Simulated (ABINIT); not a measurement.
# CdSnAs2 (I-42d): changed settings of a GW run in ABINIT

What do changed inputs do to GW on CdSnAs2 (I-42d)?

Calculated with ABINIT 10.8.3; LDA and many-body steps on it, plane waves.

## 1. Starting point

It takes space group I-42d (No. 122, tetragonal). Conventional cell: a = 6.094 Å, b = 6.094 Å, c = 11.918 Å, α = 90.00°, β = 90.00°, γ = 90.00°. Nearest to Cd lie 4 As at 2.62 Å. Nearest to Sn lie 4 As at 2.62 Å. Nearest to As lie 2 Sn at 2.62 Å and 2 Cd at 2.62 Å. Farther neighbours are not listed.

 The runs that relaxed it are not among those shown.

## 2. Screening, 2×2×2 mesh, 162 bands, screening to 87.1 eV

This step: ABINIT 10.8.3; RPA screening on LDA, plane waves, norm-conserving pseudopotentials.

The RPA dielectric matrix is built and inverted for each q.

The input, run.abi:

```
acell 3*1.0 Angstrom
rprim 
  -3.047100000000 3.047100000000 5.959100000000
  3.047100000000 -3.047100000000 5.959100000000
  3.047100000000 3.047100000000 -5.959100000000
ntypat 3
znucl 48 50 33
natom 8
typat 1 1 2 2 3 3 3 3
xred 
  -0.000000000000 -0.000000000000 0.000000000000
  0.750000000000 0.250000000000 0.500000000000
  0.250000000000 0.750000000000 0.500000000000
  0.500000000000 0.500000000000 -0.000000000000
  0.624607690535 0.625000000000 0.499607690535
  0.375000000000 0.874607690535 0.999607690535
  0.125392309465 0.125000000000 0.500392309465
  0.875000000000 0.375392309465 0.000392309465
pp_dirpath "pseudos"
pseudos "Cd.upf, Sn.upf, As.upf"
ecut 47
ngkpt 2 2 2
nshiftk 1
shiftk 0 0 0
kptopt 1
chksymbreak 0
istwfk *1
occopt 1
irdwfk 1
optdriver 3
nband 162
ecuteps 3.2
inclvkb 2
awtr 1
symchi 1
indata_prefix "in"
outdata_prefix "out"
tmpdata_prefix "tmp"
gwmem 10
```

The run is started by

```console
$ OMP_NUM_THREADS=2 mpirun -n 8 abinit run.abi > log
```

Output:

```text
.Version 10.8.3 of ABINIT. v10.8.2 released Aug 2026.

 Symmetries : space group I-4 2 d (#122); Bravais tI (body-center tetrag.)
[... echo of the input left out ...]
== DATASET  1 ==================================================================
-   mpi_nproc: 8, omp_nthreads: 2 (-1 if OMP is not activated)

--- !DatasetInfo
iteration_state: {dtset: 1, }
dimensions: {natom: 8, nkpt: 4, mband: 162, nsppol: 1, nspinor: 1, nspden: 1, mpw: 23002, }
cutoff_energies: {ecut:  47.0, pawecutdg:  -1.0, }
electrons: {nelect:   1.76000000E+02, charge:   0.00000000E+00, occopt:   1.00000000E+00, tsmear:   1.00000000E-02, }

 SCREENING: Calculation of the susceptibility and dielectric matrices

 Based on a program developped by R.W. Godby, V. Olevano, G. Onida, and L. Reining.
 Incorporated in ABINIT by V. Olevano, G.-M. Rignanese, and M. Torrent.
.Using double precision arithmetic ; gwpc =  8

[... cell and pseudopotentials left out ...]
--------------------------------------------------------------------------------

 ==== K-mesh for the wavefunctions ====
 Number of points in the irreducible wedge :     4
[... list of points left out ...]
 Together with  8 symmetry operations and time-reversal symmetry
 yields     8 points in the full Brillouin Zone.

 ==== Q-mesh for the screening function ====
 Number of points in the irreducible wedge :     4
[... list of points left out ...]
 Together with  8 symmetry operations and time-reversal symmetry
 yields     8 points in the full Brillouin Zone.

 setmesh: FFT mesh size selected  =   120x  120x  120
          total number of points  =      1728000

 vcoul_init : cutoff-mode = AUXILIARY_FUNCTION
 q-points for optical limit:   1
     1)      0.000010    0.000020    0.000030

- screening: taking advantage of time-reversal symmetry
- Maximum band index for partially occupied states nbvw = 88
- Remaining bands to be divided among processors   nbcw = 74
- Number of bands treated by each node ~9

 Number of electrons calculated from density =  176.0000; Expected =  176.0000
 average of density, n =  0.117843
 r_s =    1.2653
 omega_plasma =   33.1136 [eV]

 calculating chi0 at frequencies [eV] :
  1    0.000000E+00    0.000000E+00
  2    0.000000E+00    3.311361E+01

--------------------------------------------------------------------------------
  q-point number  1        q = ( 0.000000, 0.000000, 0.000000) [r.l.u.]
--------------------------------------------------------------------------------
[... chi0 elements left out ...]
 For q-point:  0.000010 0.000020 0.000030
  dielectric constant =  38.3861
  dielectric constant without local fields =  46.3451

  Average fulfillment of the sum rule on Im[epsilon] for q-point    1 :     19.24  [%]
[... wings left out ...]
  q-point number  2        q = ( 0.500000, 0.000000, 0.000000) [r.l.u.]
--------------------------------------------------------------------------------
[... chi0 elements left out ...]
  Average fulfillment of the sum rule on Im[epsilon] for q-point    2 :     21.68  [%]

 [... 2 further q-points ...]
```

The job ended after 17 min (8 MPI ranks of Arm Neoverse V2, shared host; peak memory 5.2 GiB; 2.6 h of CPU time).

Numbers from this step:

| Item | Value |
| --- | --- |
| ε∞ with local fields, on this mesh, along the program's q direction | 38.39 |
| the same without local fields | 46.35 |
| plasma frequency | 33.11 eV |
| plane waves in the screening matrix | 421 |

Local fields lower ε∞ by 17 %. On a Γ-centred mesh this coarse the value itself is usually too large, while a short band sum pulls it down.

## 3. Base

The self-energy is evaluated for the states that the input lists, and the levels follow from it, in one-shot runs by the linearised quasiparticle equation.

This step: G0W0 on LDA, plane waves, norm-conserving pseudopotentials.

Changes to run.abi since step 2:

```diff
@@ -29,8 +29,15 @@
 irdwfk 1
-optdriver 3
+optdriver 4
 nband 162
+gwcalctyp 0
+ecutsigx 47
+symsigma 1
+nkptgw 1
+kptgw 
+  0.0000000000 0.0000000000 0.0000000000
+bdgw 
+  87 90
 ecuteps 3.2
-inclvkb 2
-awtr 1
-symchi 1
+irdscr 1
+ppmodel 1
 indata_prefix "in"
@@ -38,2 +45,2 @@
 tmpdata_prefix "tmp"
-gwmem 10
+gwmem 00
```

The run is started by

```console
$ OMP_NUM_THREADS=1 mpirun -n 16 abinit run.abi > log
```

Output:

```text
.Version 10.8.3 of ABINIT. v10.8.2 released Aug 2026.

 Symmetries : space group I-4 2 d (#122); Bravais tI (body-center tetrag.)
[... echo of the input left out ...]
== DATASET  1 ==================================================================
-   mpi_nproc: 16, omp_nthreads: 1 (-1 if OMP is not activated)

--- !DatasetInfo
iteration_state: {dtset: 1, }
dimensions: {natom: 8, nkpt: 4, mband: 162, nsppol: 1, nspinor: 1, nspden: 1, mpw: 23002, }
cutoff_energies: {ecut:  47.0, pawecutdg:  -1.0, }
electrons: {nelect:   1.76000000E+02, charge:   0.00000000E+00, occopt:   1.00000000E+00, tsmear:   1.00000000E-02, }

 SIGMA: Calculation of the GW corrections

 Based on a program developped by R.W. Godby, V. Olevano, G. Onida, and L. Reining.
 Incorporated in ABINIT by V. Olevano, G.-M. Rignanese, and M. Torrent.
.Using double precision arithmetic ; gwpc =  8

[... cell and pseudopotentials left out ...]
--------------------------------------------------------------------------------

 ==== K-mesh for the wavefunctions ====
 Number of points in the irreducible wedge :     4
[... list of points left out ...]
 Together with  8 symmetry operations and time-reversal symmetry
 yields     8 points in the full Brillouin Zone.

 ==== Q-mesh for screening function ====
 Number of points in the irreducible wedge :     4
[... list of points left out ...]
 Together with  8 symmetry operations and time-reversal symmetry
 yields     8 points in the full Brillouin Zone.

 vcoul_init : cutoff-mode = AUXILIARY_FUNCTION
 q-points for optical limit:   1
     1)      0.000010    0.000020    0.000030
 setmesh: FFT mesh size selected  =   180x  180x  180
          total number of points  =      5832000

 Number of electrons calculated from density =  176.0000; Expected =  176.0000
 average of density, n =  0.117843
 r_s =    1.2653
 omega_plasma =   33.1136 [eV]

 === KS Band Gaps ===
  >>>> For spin  1
   Minimum direct gap =   0.1314 [eV], located at k-point      :   0.0000  0.0000  0.0000
   Fundamental gap    =   0.1314 [eV], Top of valence bands at :   0.0000  0.0000  0.0000
                                       Bottom of conduction at :   0.0000  0.0000  0.0000
 SIGMA fundamental parameters:
 PLASMON POLE MODEL  1
 number of plane-waves for SigmaX                22971
 number of plane-waves for SigmaC and W            421
 number of plane-waves for wavefunctions         22971
 number of bands                                   162
 number of independent spin polarizations            1
 number of spinorial components                      1
 number of k-points in IBZ                           4
 number of q-points in IBZ                           4
 number of symmetry operations                       8
 number of k-points in BZ                            8
 number of q-points in BZ                            8
 number of frequencies for dSigma/dE                 9
 frequency step for dSigma/dE [eV]                0.25
 number of omega for Sigma on real axis              0
 max omega for Sigma on real axis  [eV]           0.00
 zcut for avoiding poles [eV]                     0.10

 EPSILON^-1 parameters (SCR file):
 dimension of the eps^-1 matrix on file            421
 dimension of the eps^-1 matrix used               421
 number of plane-waves for wavefunctions         22971
 number of bands                                   162
 number of q-points in IBZ                           4
 number of frequencies                               2
 number of real frequencies                          1
 number of imag frequencies                          1

 matrix elements of self-energy operator (all in [eV])

 Perturbative Calculation

--- !SelfEnergy_ee
iteration_state: {dtset: 1, }
kpoint     : [   0.000,    0.000,    0.000, ]
spin       : 1
KS_gap     :    0.131
QP_gap     :    0.215
Delta_QP_KS:    0.084
data: !SigmaeeData |
     Band     E0 <VxcDFT>   SigX SigC(E0)      Z dSigC/dE  Sig(E)    E-E0       E
       87   5.563 -14.563 -15.197   1.790   0.795  -0.258 -13.644   0.919   6.482
       88   5.563 -14.563 -15.197   1.790   0.795  -0.258 -13.644   0.919   6.482
       89   5.694 -14.526 -12.547  -0.713   0.793  -0.262 -13.523   1.003   6.697
       90   6.854 -10.120  -6.194  -2.851   0.813  -0.230  -9.247   0.874   7.728

== END DATASET(S) ==============================================================
================================================================================

 -outvars: echo values of variables after computation  --------
           etotal      0.0000000000E+00
            nband         162
             nkpt           4
          spgroup         122
 [... the other variables as echoed above ...]

 Calculation completed.
```

Run time: 39 s. Hardware: 16 MPI ranks; peak memory 18 GiB; 10 min of CPU time.

This step gave:

```yaml
g0w0_gap_on_the_points_computed: 0.2150 eV
starting_gap_on_the_mesh: 0.1314 eV
k_of_the_valence_top: 0, 0, 0
k_of_the_conduction_bottom: 0, 0, 0
z_at_the_valence_top: 0.795
z_at_the_conduction_bottom: 0.793
least_direct_g0w0_gap_on_the_computed_points: 0.2150 eV
```

The gap on the mesh goes from 0.13 eV to 0.21 eV, a correction of +0.08 eV.

## 4. Scissors in G

Changes to run.abi since step 3:

```diff
@@ -42,2 +42,3 @@
 ppmodel 1
+mbpt_sciss 0.5 eV
 indata_prefix "in"
```

Output:

```text
.Version 10.8.3 of ABINIT. v10.8.2 released Aug 2026.

 Symmetries : space group I-4 2 d (#122); Bravais tI (body-center tetrag.)
[... echo of the input left out ...]
== DATASET  1 ==================================================================
-   mpi_nproc: 16, omp_nthreads: 1 (-1 if OMP is not activated)

--- !DatasetInfo
iteration_state: {dtset: 1, }
dimensions: {natom: 8, nkpt: 4, mband: 162, nsppol: 1, nspinor: 1, nspden: 1, mpw: 23002, }
cutoff_energies: {ecut:  47.0, pawecutdg:  -1.0, }
electrons: {nelect:   1.76000000E+02, charge:   0.00000000E+00, occopt:   1.00000000E+00, tsmear:   1.00000000E-02, }

 SIGMA: Calculation of the GW corrections

 Based on a program developped by R.W. Godby, V. Olevano, G. Onida, and L. Reining.
 Incorporated in ABINIT by V. Olevano, G.-M. Rignanese, and M. Torrent.
.Using double precision arithmetic ; gwpc =  8

[... cell and pseudopotentials left out ...]
--------------------------------------------------------------------------------

 ==== K-mesh for the wavefunctions ====
 Number of points in the irreducible wedge :     4
[... list of points left out ...]
 Together with  8 symmetry operations and time-reversal symmetry
 yields     8 points in the full Brillouin Zone.

 ==== Q-mesh for screening function ====
 Number of points in the irreducible wedge :     4
[... list of points left out ...]
 Together with  8 symmetry operations and time-reversal symmetry
 yields     8 points in the full Brillouin Zone.

 vcoul_init : cutoff-mode = AUXILIARY_FUNCTION
 q-points for optical limit:   1
     1)      0.000010    0.000020    0.000030
 setmesh: FFT mesh size selected  =   180x  180x  180
          total number of points  =      5832000

 Number of electrons calculated from density =  176.0000; Expected =  176.0000
[...]
number of q-points in IBZ                           4
 number of symmetry operations                       8
 number of k-points in BZ                            8
 number of q-points in BZ                            8
 number of frequencies for dSigma/dE                 9
 frequency step for dSigma/dE [eV]                0.25
 number of omega for Sigma on real axis              0
 max omega for Sigma on real axis  [eV]           0.00
 zcut for avoiding poles [eV]                     0.10
 scissor energy [eV]                              0.50

 EPSILON^-1 parameters (SCR file):
 dimension of the eps^-1 matrix on file            421
 dimension of the eps^-1 matrix used               421
 number of plane-waves for wavefunctions         22971
 number of bands                                   162
 number of q-points in IBZ                           4
 number of frequencies                               2
 number of real frequencies                          1
 number of imag frequencies                          1

 matrix elements of self-energy operator (all in [eV])

 Perturbative Calculation

--- !SelfEnergy_ee
iteration_state: {dtset: 1, }
kpoint     : [   0.000,    0.000,    0.000, ]
spin       : 1
KS_gap     :    0.131
QP_gap     :    0.248
Delta_QP_KS:    0.117
data: !SigmaeeData |
     Band     E0 <VxcDFT>   SigX SigC(E0)      Z dSigC/dE  Sig(E)    E-E0       E
       87   5.563 -14.563 -15.197   1.825   0.797  -0.255 -13.614   0.949   6.512
       88   5.563 -14.563 -15.197   1.825   0.797  -0.255 -13.614   0.949   6.512
       89   5.694 -14.526 -12.547  -0.768   0.796  -0.256 -13.460   1.066   6.760
       90   6.854 -10.120  -6.194  -2.870   0.814  -0.229  -9.168   0.952   7.806

== END DATASET(S) ==============================================================
================================================================================

 -outvars: echo values of variables after computation  --------
           etotal      0.0000000000E+00
            nband         162
             nkpt           4
          spgroup         122
 [... the other variables as echoed above ...]

 Calculation completed.
```

Elapsed: 39 s, on 16 MPI ranks; peak memory 18 GiB.

Numbers from this step:

```yaml
g0w0_gap_on_the_points_computed: 0.2480 eV
starting_gap_on_the_mesh: 0.1314 eV
k_of_the_valence_top: 0, 0, 0
k_of_the_conduction_bottom: 0, 0, 0
z_at_the_valence_top: 0.797
z_at_the_conduction_bottom: 0.796
least_direct_g0w0_gap_on_the_computed_points: 0.2480 eV
```

## 5. No symmetry in the self-energy

Changes to run.abi since step 4:

```diff
@@ -33,3 +33,3 @@
 ecutsigx 47
-symsigma 1
+symsigma 0
 nkptgw 1
@@ -42,3 +42,2 @@
 ppmodel 1
-mbpt_sciss 0.5 eV
 indata_prefix "in"
```

Output:

```text
.Version 10.8.3 of ABINIT. v10.8.2 released Aug 2026.

 Symmetries : space group I-4 2 d (#122); Bravais tI (body-center tetrag.)
[... echo of the input left out ...]
== DATASET  1 ==================================================================
-   mpi_nproc: 16, omp_nthreads: 1 (-1 if OMP is not activated)

--- !DatasetInfo
iteration_state: {dtset: 1, }
dimensions: {natom: 8, nkpt: 4, mband: 162, nsppol: 1, nspinor: 1, nspden: 1, mpw: 23002, }
cutoff_energies: {ecut:  47.0, pawecutdg:  -1.0, }
[...]
88   5.563 -14.563 -15.197   1.790   0.795  -0.258 -13.644   0.919   6.482
       89   5.694 -14.526 -12.547  -0.713   0.793  -0.262 -13.523   1.003   6.697
       90   6.854 -10.120  -6.194  -2.851   0.813  -0.230  -9.247   0.874   7.728

== END DATASET(S) ==============================================================
================================================================================

 -outvars: echo values of variables after computation  --------
           etotal      0.0000000000E+00
            nband         162
             nkpt           4
          spgroup         122
 [... the other variables as echoed above ...]

 Calculation completed.
```

Wall time 72 s (16 MPI ranks); peak memory 17 GiB.

This step gave:

* G0W0 gap on the points computed: 0.2150 eV
* starting gap on the mesh: 0.1314 eV
* k of the valence top: 0, 0, 0
* k of the conduction bottom: 0, 0, 0
* least direct G0W0 gap on the computed points: 0.2150 eV

Against G0W0 in ABINIT (2×2×2 mesh, 162 bands, screening to 87.1 eV, Godby-Needs plasmon pole), the gap moves by +0.000 eV.

[end of part 1 of 2]

[Paths, hosts, dates, memory and timing lines, banners, echoed tables and standing remarks are left out of the program output.]

[Logs are printed without paths, hosts, clocks, repeated set-up lines and the standing remarks that a program may print on its own settings, such as how far it seeks lower states.]

[Runs of the session that timed out or met a known fault of the program may be left out.]

[Hosts, paths, dates, database ids (printed as entryN), source tags and the programs' standing remarks are cut or masked in the printed files.]

[G0W0 gaps are taken among the corrected bands and points alone; a level outside them can change the order at an edge.]

[Where the unnamed code stands beside ABINIT at settings called matched, ABINIT's density can come from a denser mesh and the files from another edition; pairs whose starting gaps differed by over 0.03 eV were left out, so agreement reads better than it is.]
